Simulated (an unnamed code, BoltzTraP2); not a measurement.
## Carriers in Rb2Te

How do electrons and holes move in Rb2Te? Find the band edges, their curvature and the transport coefficients against doping.

Main program and level: unnamed code; DFT LDA, scalar-relativistic, plane waves, PAW.

## (1) Set-up

Symmetry: Fm-3m, No. 225, cubic system. The conventional cell has a = 8.562 Å, b = 8.562 Å, c = 8.562 Å, α = 90.00°, β = 90.00°, γ = 90.00°. Rb has 4 Te at 3.71 Å nearest. Te has 8 Rb at 3.71 Å nearest. Farther neighbours and most contacts between anions are not listed.

## (2) A first look on a coarse mesh

A coarse mesh with broad smearing shows cheaply whether there is a gap and how far the cell is from rest. The later settings follow from it.

Contents of input.yaml:

```yaml
crystal:
  lattice:
    - [0.0, 4.281104, 4.281104]
    - [4.281104, 0.0, 4.281104]
    - [4.281104, 4.281104, 0.0]
  atoms:
    - { symbol: Rb, position: [0.25, 0.25, 0.25] }
    - { symbol: Rb, position: [0.75, 0.75, 0.75] }
    - { symbol: Te, position: [0.0, 0.0, 0.0] }
kpoints:
  mp_grid: { grid: [4, 4, 4] }
hamiltonian:
  xc: lda
scf:
  occupations: { method: gaussian, width: 0.1 }
output:
  forces: true
  stress: true
  eigenvalues: true
```

On the command line:

```
> dft run input.yaml --threads 2 --pin off --max-ram 5120MiB --backend cpu --events-out ev --progress --plain --runs-dir out
```

Numbers of over 12 decimals in the logs are rounded to 6 here.

What it wrote:

```text
Engine: dft, aarch64-unknown-linux-gnu
Pseudopotentials: kind: paw
Pseudopotential: Rb, paw, valence charge 9, recommended cutoff 420 eV (normal), Rb.paw
Pseudopotential: Te, paw, valence charge 16, recommended cutoff 420 eV (normal), Te.paw
Functional definition: SPW92
  exchange = slater_x
  correlation = pw_c
Crystal: 3 atoms, lattice volume = 156.927 Å³
Basis set: ecut = 420 eV, 3119 PW (Γ)
Bands: 21, of which v1, the nominal top of the filled ones, is band 17 counted from 1 (16 counted from 0)
Symmetry: 48 space group operations
Space group: Fm-3m (ITA 225), of the structure as read, at distance tolerance 5.4e-5 Å
k-points: 8 of 64
Non-local potential: Rb, projectors of the file, l = 0: 3, l = 1: 2, l = 2: 2
Non-local potential: Te, projectors of the file, l = 0: 2, l = 1: 2, l = 2: 2, l = 3: 2
PAW form: soft (Blöchl's): semilocal exchange-correlation on the pseudo side does not see the compensation charge
PAW frozen core: Rb, regenerated for the run's functional, and the local potential with it (the file was generated under x = pbe(κ = 0.804, μ = 0.219515), c = pbe(β = 0.066725))
PAW frozen core: Te, regenerated for the run's functional, and the local potential with it (the file was generated under x = pbe(κ = 0.804, μ = 0.219515), c = pbe(β = 0.066725))
PAW one-centre angular grid: Rb, 110 points (default); XC on 64 Gauss nodes
PAW one-centre angular grid: Te, 590 points (default); XC on 64 Gauss nodes
Initial density: superposition of atomic densities (neutral atoms: chi_scale 0, normalization atom), corrected by the library's trained network
Initial wavefunctions: pseudopotential atomic-orbital guess
Functional: x = slater, c = lda
SCF iter   1: F=—  HF=-13171.700233 eV  |F-HF|=—  |Δ(HF+E_count)|=         —  Δρ=3.67e-3  dr2=1.23e-2  ethr=1.77e-3  ⟨swp⟩=8.4  Hψ=864  notcnv=0
preconditioner: auto → Resta (q_TF=auto, 2.114 Å⁻¹)  ε∞=2.3  [insulator: Δε(μ)=1.619 eV  Ē_g=11.415 eV  σ=0.100 eV  W_gap=1.00  n_scr=26 (ndim 8)  ℏωp=13.3 eV  f_vac=0.189  D(μ)=0.00/eV (n_scr^D=0)  ε∞_Penn≈2.3]
SCF iter   2: F=—  HF=-13171.698266 eV  |F-HF|=—  |Δ(HF+E_count)|=   1.97e-3  Δρ=1.89e-3  dr2=3.08e-3  ethr=3.61e-5  ⟨swp⟩=3.0  Hψ=367  notcnv=0
SCF iter   3: F=—  HF=-13171.698000 eV  |F-HF|=—  |Δ(HF+E_count)|=   2.66e-4  Δρ=3.29e-4  dr2=3.14e-4  ethr=9.07e-6  ⟨swp⟩=1.0  Hψ=168  notcnv=0
SCF iter   4: F=—  HF=-13171.697969 eV  |F-HF|=—  |Δ(HF+E_count)|=   3.03e-5  Δρ=7.11e-5  dr2=1.43e-5  ethr=9.22e-7  ⟨swp⟩=2.0  Hψ=191  notcnv=0
SCF iter   5: F=—  HF=-13171.698030 eV  |F-HF|=—  |Δ(HF+E_count)|=   6.10e-5  Δρ=1.55e-5  dr2=8.42e-7  ethr=4.22e-8  ⟨swp⟩=3.0  Hψ=264  notcnv=0
SCF iter   6: F=-13171.698031 eV  HF=-13171.698031 eV  |F-HF|=7.07e-9  |Δ(HF+E_count)|=   9.26e-7  Δρ=5.06e-6  dr2=5.50e-8  ethr=2.94e-10  ⟨swp⟩=8.4  Hψ=961  notcnv=0
SCF 1 converged in 6 iterations: F = -13171.698031 eV  dr2 = 5.50e-8
  greatest PAW one-centre occupation: 0.999 electrons in one spin orbital (limit 2), on the Te atom at site 2 (counted from 0), in its partial waves of l = 2
SCF converged after 6 iterations
Free energy (F): -13171.698031 eV
Harris-Foulkes:  -13171.698031 eV  (|F-HF|=7.07e-9)
Internal energy: -13171.698031 eV  (E = F + TS)
E sigma→0 (E₀):  -13171.698031 eV
Fermi energy:    3.323823 eV
--- Per-component energies (eV) ---
  E_band       = -507.600826
  E_kinetic    = 567.194067
  E_local      = -3120.839908  (includes V_loc(G=0)·N_el)
  E_nonlocal   = 50.553080
  E_hartree    = 1418.177575
  E_xc         = -381.678919
  E_vxc        = -377.292408  (∫ρ·V_xc dr)
  E_paw        = -9557.930297  (= ΣΔE_a)
  E_vpaw       = -463.583501  (= ΣTr[D̂ρ^β])
  E_aug_tail   = -0.000225  (compensation charges beyond the density's cutoff)
  E_ewald      = -2148.394585
  E_core_change = 1.221180  (= ΣΔE_core)
  E_smearing   = -0.000000  (= −TS)
  E_closure    = 0.000000  (closes the sum)
  Σ components = -13171.698031   (vs F -13171.698031, Δ=0.00e0)
--- Forces (eV/Å), atoms counted from 1 ---
  atom   1  Rb    -0.00000000     0.00000000    -0.00000000
  atom   2  Rb    -0.00000000     0.00000000     0.00000000
  atom   3  Te    -0.00000000     0.00000000     0.00000000
  max |Σ_I F_I| component: 8.33e-17 eV/Å
--- Stress (GPa, compression-positive) ---
       -1.257351      -0.000000      -0.000000
       -0.000000      -1.257351       0.000000
       -0.000000       0.000000      -1.257351
  P = ⅓ Tr σ = -1.2574 GPa (-12.574 kbar)
--- Band table (eV; the first three rows and the last of 8) ---
  k-point 0: bands = [... 13 lower, -6.1506, 2.2902, 2.2902, 2.2902, 4.1416, 6.7446, 6.7446, 8.6939]
  k-point 1: bands = [... 13 lower, -6.0465, 1.9950, 2.3524, 2.3524, 5.1089, 6.8428, 6.8428, 7.6170]
  k-point 2: bands = [... 13 lower, -5.9537, 1.8745, 2.4159, 2.4159, 6.0358, 6.4333, 7.0461, 7.0461]
  k-point 7: bands = [... 13 lower, -5.9103, 2.0730, 2.0730, 2.4841, 5.5040, 6.8755, 6.8755, 7.7542]
```

Elapsed: 0.99 s, on 2 threads of Arm Neoverse V1, shared host; peak memory 0.34 GiB.

This step gave:

```yaml
free_energy: -13171.6980 eV
pressure: -1.257 GPa
energy_per_atom: -4390.5660 eV
volume_per_atom: 52.31 Å³
vbm_k: 0, -0.5, -0.5
cbm_k: 0, 0, 0
gap_on_the_ground_state_mesh: 1.647 eV
direct_gap_on_the_ground_state_mesh: 1.851 eV
```

The cell starts stretched (-1.3 GPa), and the mesh shows a gap of 1.65 eV.

## (3) Relaxation

Gaps and masses hang on the geometry, which is therefore relaxed at this level first.

input.yaml, the sections that differ from step 2:

```yaml
kpoints:
  mp_grid: { grid: [6, 6, 6] }
scf:
  occupations: { method: gaussian, width: 0.02 }
relax:
  adjacent_minimum: "off"
  f_tol: 0.005
  max_steps: 80
  cell: { stress_tol: 0.05 }
# crystal, hamiltonian, output: as in step 2
```

What it wrote:

```text
[...]
Crystal: 3 atoms, lattice volume = 156.927 Å³
Basis set: ecut = 420 eV, 3119 PW (Γ)
Bands: 21, of which v1, the nominal top of the filled ones, is band 17 counted from 1 (16 counted from 0)
Symmetry: 48 space group operations
[...]
k-points: 16 of 216
[...]
SCF iter   1: F=—  HF=-13171.700896 eV  |F-HF|=—  |Δ(HF+E_count)|=         —  Δρ=3.67e-3  dr2=1.24e-2  ethr=1.77e-3  ⟨swp⟩=9.2  Hψ=1824  notcnv=0
[...]
SCF iter   6: F=-13171.698609 eV  HF=-13171.698609 eV  |F-HF|=2.81e-9  |Δ(HF+E_count)|=   9.26e-7  Δρ=5.47e-6  dr2=5.89e-8  ethr=2.94e-10  ⟨swp⟩=8.3  Hψ=1898  notcnv=0
SCF 1 converged in 6 iterations: F = -13171.698609 eV  dr2 = 5.89e-8
[...]
relax step   1: F+E_penalty+E_count = -13171.69860921 eV  Δ(F+E_penalty+E_count) = +0.000e0 eV  max|allowed force component| = 2.776e-17 eV/Å  Δτ_max = 0.0000 Å  P = -1.257 GPa  Ω = 156.927 Å³  (6 SCF iters, dr2 threshold 1.00e-7 eV, accepted)
Crystal: 3 atoms, lattice volume = 150.394 Å³
Basis set: ecut = 420 eV, 2891 PW (Γ)
[...]
iter 1 solved again at ethr=4.78e-6 eV; its pass at ethr=3.10e-3 eV (dr2=1.63e-3 eV) is discarded
[...]
SCF iter   5: F=-13171.741866 eV  HF=-13171.741866 eV  |F-HF|=2.71e-7  |Δ(HF+E_count)|=   2.07e-6  Δρ=8.05e-6  dr2=1.53e-7  ethr=8.82e-10  ⟨swp⟩=8.4  Hψ=1872  notcnv=0
SCF 2 converged in 5 iterations: F = -13171.741866 eV  dr2 = 1.53e-7
relax step   2: F+E_penalty+E_count = -13171.74186592 eV  Δ(F+E_penalty+E_count) = -4.326e-2 eV  max|allowed force component| = 1.419e-16 eV/Å  Δτ_max = 0.0000 Å  P = -0.830 GPa  Ω = 150.394 Å³  energy of the carried Pulay correction = +3.244e-4 eV  (5 SCF iters, dr2 threshold 3.00e-7 eV, accepted)
Crystal: 3 atoms, lattice volume = 139.156 Å³
Basis set: ecut = 420 eV, 2733 PW (Γ)
[...]
SCF iter   6: F=-13171.766566 eV  HF=-13171.766566 eV  |F-HF|=1.76e-9  |Δ(HF+E_count)|=   2.51e-7  Δρ=9.36e-7  dr2=2.00e-9  ethr=8.82e-10  ⟨swp⟩=7.0  Hψ=1589  notcnv=0
SCF 3 converged in 6 iterations: F = -13171.766566 eV  dr2 = 2.00e-9
relax step   3: F+E_penalty+E_count = -13171.76656572 eV  Δ(F+E_penalty+E_count) = -2.470e-2 eV  max|allowed force component| = 1.634e-16 eV/Å  Δτ_max = 0.0000 Å  P = +0.221 GPa  Ω = 139.156 Å³  energy of the carried Pulay correction = +9.412e-4 eV  (6 SCF iters, dr2 threshold 3.00e-7 eV, accepted)
[...]
relax step   4: F+E_penalty+E_count = -13171.76776614 eV  Δ(F+E_penalty+E_count) = -1.200e-3 eV  max|allowed force component| = 1.403e-16 eV/Å  Δτ_max = 0.0000 Å  P = -0.025 GPa  Ω = 141.374 Å³  energy of the carried Pulay correction = +8.130e-4 eV  (5 SCF iters, dr2 threshold 1.22e-7 eV, accepted)
[...]
SCF iter   6: F=-13171.767080 eV  HF=-13171.767080 eV  |F-HF|=3.64e-12  |Δ(HF+E_count)|=  1.96e-10  Δρ=2.93e-8  dr2=1.59e-12  ethr=1.00e-12  ⟨swp⟩=7.1  Hψ=1653  notcnv=0
SCF 5 converged in 6 iterations: F = -13171.767080 eV  dr2 = 1.59e-12
relax step   5: F+E_penalty+E_count = -13171.76708010 eV  Δ(F+E_penalty+E_count) = +6.860e-4 eV  max|allowed force component| = 1.665e-16 eV/Å  Δτ_max = 0.0000 Å  P = -0.029 GPa  Ω = 141.374 Å³  stress off target by 2.85e-2 GPa  SCF on the basis re-selected at this cell (its energy is not comparable with the rows above)  (6 SCF iters)
basis re-selected at this cell: Δ(F+E_penalty+E_count) = +6.860e-4 eV, ΔP = -0.003 GPa vs the last step (what re-selecting the basis moved, of the pressure what is left beyond the Pulay correction that the steps carried, after the strain that the cell walked since its last selection, with what the two solves' SCF thresholds leave and, on support functions, any second-order correction that the steps lacked; it is no measure of the basis error at this ecutwfc). The dense FFT grid was sized anew with the basis: this SCF ran on 40×40×40 points, the steps before it on 45×45×45, so part of this shift can come from that change (see relax.cell in the input reference). [rest of the remark cut]
SCF converged after 6 iterations
Free energy (F): -13171.767080 eV
[...]
Internal energy: -13171.767080 eV  (E = F + TS)
E sigma→0 (E₀):  -13171.767080 eV
Fermi energy:    4.118030 eV
[...]
--- Stress (GPa, compression-positive) ---
       -0.028521       0.000000      -0.000000
        0.000000      -0.028521       0.000000
       -0.000000       0.000000      -0.028521
  P = ⅓ Tr σ = -0.0285 GPa (-0.285 kbar)
--- Band table (eV; the first three rows and the last of 16) ---
  k-point 0: bands = [... 13 lower, -5.5305, 2.8996, 2.8996, 2.8996, 5.0199, 7.4318, 7.4318, 9.7032]
  k-point 1: bands = [... 13 lower, -5.4382, 2.7215, 2.9444, 2.9444, 5.5759, 7.4938, 7.4938, 9.0220]
  k-point 2: bands = [... 13 lower, -5.2803, 2.5519, 3.0366, 3.0366, 6.5128, 7.6895, 7.6895, 8.0387]
  k-point 15: bands = [... 13 lower, -5.1558, 2.4980, 2.9610, 3.2085, 6.1379, 7.4266, 8.1802, 8.8075]
--- Relaxed structure (4 steps of the walk, 4 accepted, 1 SCFs on fresh bases) ---
  F+E_penalty+E_count = -13171.76708010 eV   max|allowed force component| = 1.665e-16 eV/Å   (the final SCF, on the basis selected at the relaxed cell)
  cell:  # Å, volume = 141.3743 Å³
    - [0, 4.134727, 4.134727]
    - [4.134727, 0, 4.134727]
    - [4.134727, 4.134727, 0]
  atoms:
    - { symbol: Rb, position: [0.25, 0.25, 0.25] }
    - { symbol: Rb, position: [0.75, 0.75, 0.75] }
    - { symbol: Te, position: [0, 0, 0] }
```

Wall time 8.7 s (2 threads); peak memory 0.4 GiB; 17 s of CPU time.

The steps of the relaxation:

| step | energy less that of the first step (eV) | largest force component (eV/Å) | pressure (GPa) | volume (Å³) |
| --- | --- | --- | --- | --- |
| 1 | 0.0000 | 0.0000 | -1.26 | 156.93 |
| 2 | -0.0433 | 0.0000 | -0.83 | 150.39 |
| 3 | -0.0680 | 0.0000 | 0.22 | 139.16 |
| 4 | -0.0692 | 0.0000 | -0.03 | 141.37 |
| 5* | -0.0685 | 0.0000 | -0.03 | 141.37 |

Relaxation steps marked * repeat the geometry before them on a plane-wave basis chosen anew for their cell, so energy and pressure can jump there.

The run keeps the 48 symmetry operations that it works with, so distortions that break them were not tested.

| conventional cell, symmetrised | before | after | change |
| --- | --- | --- | --- |
| a (Å) | 8.562 | 8.269 | -3.4 % |
| b (Å) | 8.562 | 8.269 | -3.4 % |
| c (Å) | 8.562 | 8.269 | -3.4 % |
| volume (Å³/atom) | 52.31 | 47.12 | -9.9 % |

Final coordinates:

```xyz
3
Lattice="0.0000 4.1347 4.1347 4.1347 0.0000 4.1347 4.1347 4.1347 0.0000" Properties=species:S:1:pos:R:3 pbc="T T T"
Rb    2.0674    2.0674    2.0674
Rb    6.2021    6.2021    6.2021
Te    0.0000    0.0000    0.0000
```

Numbers from this step:

```
free energy                         : -13171.7671 eV
pressure                            : -0.02852 GPa
energy per atom                     : -4390.5890 eV
volume per atom                     : 47.12 Å³
gap on the ground-state mesh        : 1.804 eV
direct gap on the ground-state mesh : 2.120 eV
```

The relaxation ends with a pressure of -0.03 GPa.

## (4) Relaxing the structure

This relaxation starts from the cell in which the run before ended, with a plane-wave basis chosen for that cell.

input.yaml, the sections that differ from step 3:

```yaml
crystal:
  lattice:
    - [0.0, 4.1347272995, 4.1347272995]
    - [4.1347272995, 0.0, 4.1347272995]
    - [4.1347272995, 4.1347272995, 0.0]
  atoms:
    - { symbol: Rb, position: [0.25, 0.25, 0.25] }
    - { symbol: Rb, position: [0.75, 0.75, 0.75] }
    - { symbol: Te, position: [0.0, 0.0, 0.0] }
output:
  forces: true
  stress: true
  eigenvalues: true
  write_density: true
  write_potential: true
  elf: true
  volumetric_format: npy
# kpoints, hamiltonian, scf, relax: as in step 3
```

What it wrote:

```text
[...]
Crystal: 3 atoms, lattice volume = 141.374 Å³
Basis set: ecut = 420 eV, 2733 PW (Γ)
Bands: 21, of which v1, the nominal top of the filled ones, is band 17 counted from 1 (16 counted from 0)
Symmetry: 48 space group operations
[...]
k-points: 16 of 216
[...]
--- Relaxed structure (1 steps of the walk, 1 accepted, 1 SCFs on fresh bases) ---
[...]
cell:  # Å, volume = 141.3743 Å³
    - [0.0, 4.1347272995, 4.1347272995]
    - [4.1347272995, 0.0, 4.1347272995]
    - [4.1347272995, 4.1347272995, 0.0]
  atoms:
    - { symbol: Rb, position: [0.250000, 0.250000, 0.250000] }
    - { symbol: Rb, position: [0.75, 0.75, 0.75] }
    - { symbol: Te, position: [0.0, 0.0, 0.0] }
[key lines of the parts left out:]
SCF converged after 5 iterations
Free energy (F): -13171.767080 eV
Fermi energy:    4.118031 eV
P = ⅓ Tr σ = -0.0285 GPa (-0.285 kbar)
```

Wall time 3.7 s (2 threads); peak memory 0.38 GiB; 7.1 s of CPU time.

Little changed from the start: no atom moved by 0.005 Å and no cell edge by 0.1 %.

## (5) Tighter thresholds

The runs that follow take small differences, which need a base closer to rest than an ordinary relaxation gives.

input.yaml, the sections that differ from step 4:

```yaml
scf:
  occupations: { method: fixed }
output:
  forces: true
  stress: true
  eigenvalues: true
relax:
  adjacent_minimum: "off"
  f_tol: 0.001
  max_steps: 60
  cell: { stress_tol: 0.01 }
# crystal, kpoints, hamiltonian: as in step 4
```

What it wrote:

```text
[...]
Crystal: 3 atoms, lattice volume = 141.374 Å³
Basis set: ecut = 420 eV, 2733 PW (Γ)
Bands: 21, of which v1, the nominal top of the filled ones, is band 17 counted from 1 (16 counted from 0)
Symmetry: 48 space group operations
[...]
k-points: 16 of 216
[...]
k-point 15: bands = [... 13 lower, -5.1408, 2.5101, 2.9744, 3.2227, 6.1509, 7.4431, 8.1974, 8.8243]
--- Relaxed structure (3 steps of the walk, 3 accepted, 1 SCFs on fresh bases) ---
[...]
cell:  # Å, volume = 141.1064 Å³
    - [0, 4.132113, 4.132113]
    - [4.132113, 0, 4.132113]
    - [4.132113, 4.132113, 0]
  atoms:
    - { symbol: Rb, position: [0.250000, 0.250000, 0.250000] }
    - { symbol: Rb, position: [0.75, 0.75, 0.75] }
    - { symbol: Te, position: [0, 0, 0] }
[key lines of the parts left out:]
SCF converged after 5 iterations
Free energy (F): -13171.767103 eV
Fermi energy:    3.229941 eV
P = ⅓ Tr σ = -0.0001 GPa (-0.001 kbar)
```

Wall time 6.1 s (2 threads); peak memory 0.38 GiB.

Little changed from the start: no atom moved by 0.005 Å and no cell edge by 0.1 %.

Numbers from this step:

- pressure: -6.05e-5 GPa
- volume per atom: 47.04 Å³
- gap on the ground-state mesh: 1.807 eV
- direct gap on the ground-state mesh: 2.125 eV

## (6) Band mesh and path

Transport needs the bands over the whole zone. They are solved at fixed density on 12×12×12 points, with empty bands.

Contents of input.yaml:

```yaml
crystal:
  lattice:
    - [0.0, 4.1321133754, 4.1321133754]
    - [4.1321133754, 0.0, 4.1321133754]
    - [4.1321133754, 4.1321133754, 0.0]
  atoms:
    - { symbol: Rb, position: [0.25, 0.25, 0.25] }
    - { symbol: Rb, position: [0.75, 0.75, 0.75] }
    - { symbol: Te, position: [0.0, 0.0, 0.0] }
kpoints:
  mp_grid: { grid: [6, 6, 6] }
  band_path:
    path:
      - [[0.0, 0.0, 0.0], [0.5, 0.0, 0.5], [0.625, 0.25, 0.625]]
      - [[0.375, 0.375, 0.75], [0.0, 0.0, 0.0], [0.5, 0.5, 0.5], [0.5, 0.25, 0.75], [0.5, 0.0, 0.5]]
    npoints: 8
hamiltonian:
  xc: lda
scf:
  occupations: { method: gaussian, width: 0.01 }
  n_extra_bands: 9
output:
  eigenvalues: true
  boltztrap: { nscf_kmesh: [12, 12, 12] }
checkpoint:
  read: start.run
  write: ck
  compress: false
  write_wavefunctions: false
  write_every: 100000
```

What it wrote:

```text
[...]
Crystal: 3 atoms, lattice volume = 141.106 Å³
Basis set: ecut = 420 eV, 2733 PW (Γ)
Bands: 26, of which v1, the nominal top of the filled ones, is band 17 counted from 1 (16 counted from 0)
Symmetry: 48 space group operations
[...]
k-points: 16 of 216
[...]
SCF iter   2: F=-13171.767103 eV  HF=-13171.767103 eV  |F-HF|=7.28e-12  |Δ(HF+E_count)|=   1.09e-6  Δρ=7.05e-8  dr2=3.69e-12  ethr=1.00e-12  ⟨swp⟩=6.2  Hψ=1780  notcnv=0
SCF 1 converged in 2 iterations: F = -13171.767103 eV  dr2 = 3.69e-12
[...]
NSCF: frozen V_eff on 50 k-points
[...]
SCF converged after 2 iterations
Free energy (F): -13171.767103 eV
[...]
Internal energy: -13171.767103 eV  (E = F + TS)
E sigma→0 (E₀):  -13171.767103 eV
Fermi energy:    4.133438 eV
[...]
--- Band table (eV; the first three rows and the last of 16) ---
  k-point 0: bands = [... 13 lower, -5.5185, 2.9114, 2.9114, 2.9114, 5.0368, 7.4449, 7.4449, 9.7225, ... 5 higher]
  k-point 1: bands = [... 13 lower, -5.4253, 2.7334, 2.9564, 2.9564, 5.5937, 7.5073, 7.5073, 9.0397, ... 5 higher]
  k-point 2: bands = [... 13 lower, -5.2661, 2.5643, 3.0493, 3.0493, 6.5316, 7.7040, 7.7040, 8.0565, ... 5 higher]
  k-point 15: bands = [... 13 lower, -5.1408, 2.5101, 2.9744, 3.2227, 6.1509, 7.4431, 8.1974, 8.8243, ... 5 higher]
```

Run time: 8.1 s. Hardware: 2 threads; peak memory 0.38 GiB.

The electronic bands at the labelled points (eV, zero at the Fermi level of the run; v1 is the highest filled band, c1 the lowest empty one):

| point | v3 | v2 | v1 | c1 | c2 | c3 | c4 |
| --- | --- | --- | --- | --- | --- | --- | --- |
| Γ | -1.22 | -1.22 | -1.22 | 0.90 | 3.31 | 3.31 | 5.59 |
| halfway | -1.66 | -1.06 | -1.06 | 2.24 | 3.00 | 3.71 | 4.17 |
| X | -1.84 | -0.90 | -0.90 | 1.90 | 2.98 | 4.33 | 4.97 |
| halfway | -1.78 | -0.98 | -0.91 | 1.95 | 3.08 | 4.38 | 4.71 |
| U | -1.60 | -1.15 | -0.94 | 2.08 | 3.29 | 4.38 | 4.50 |
| jump to K | -1.60 | -1.15 | -0.94 | 2.08 | 3.29 | 4.38 | 4.50 |
| halfway | -1.53 | -1.13 | -1.11 | 2.31 | 3.32 | 3.48 | 4.62 |
| Γ | -1.22 | -1.22 | -1.22 | 0.90 | 3.31 | 3.31 | 5.59 |
| halfway | -1.51 | -1.13 | -1.13 | 1.96 | 3.46 | 3.46 | 4.44 |
| L | -1.60 | -1.04 | -1.04 | 2.96 | 3.13 | 3.73 | 3.73 |
| halfway | -1.50 | -1.23 | -0.98 | 2.42 | 3.40 | 3.96 | 4.00 |
| W | -1.40 | -1.40 | -0.91 | 2.06 | 3.66 | 3.66 | 4.52 |
| halfway | -1.72 | -1.06 | -0.91 | 1.98 | 3.17 | 4.25 | 4.74 |
| X | -1.84 | -0.90 | -0.90 | 1.90 | 2.98 | 4.33 | 4.97 |

The path shows an indirect gap of 1.81 eV (valence top at X, conduction bottom at Γ). The least direct gap is 2.12 eV.

[end of part 1 of 2]

[Launcher and loader lines and one remark on files are left out of these logs.]

[Logs are printed without paths, hosts, clocks, repeated set-up lines and the standing remarks that a program may print on its own settings, such as how far it seeks lower states.]

[Hosts, paths, dates, database ids (printed as entryN), source tags and the programs' standing remarks are cut or masked in the printed files.]
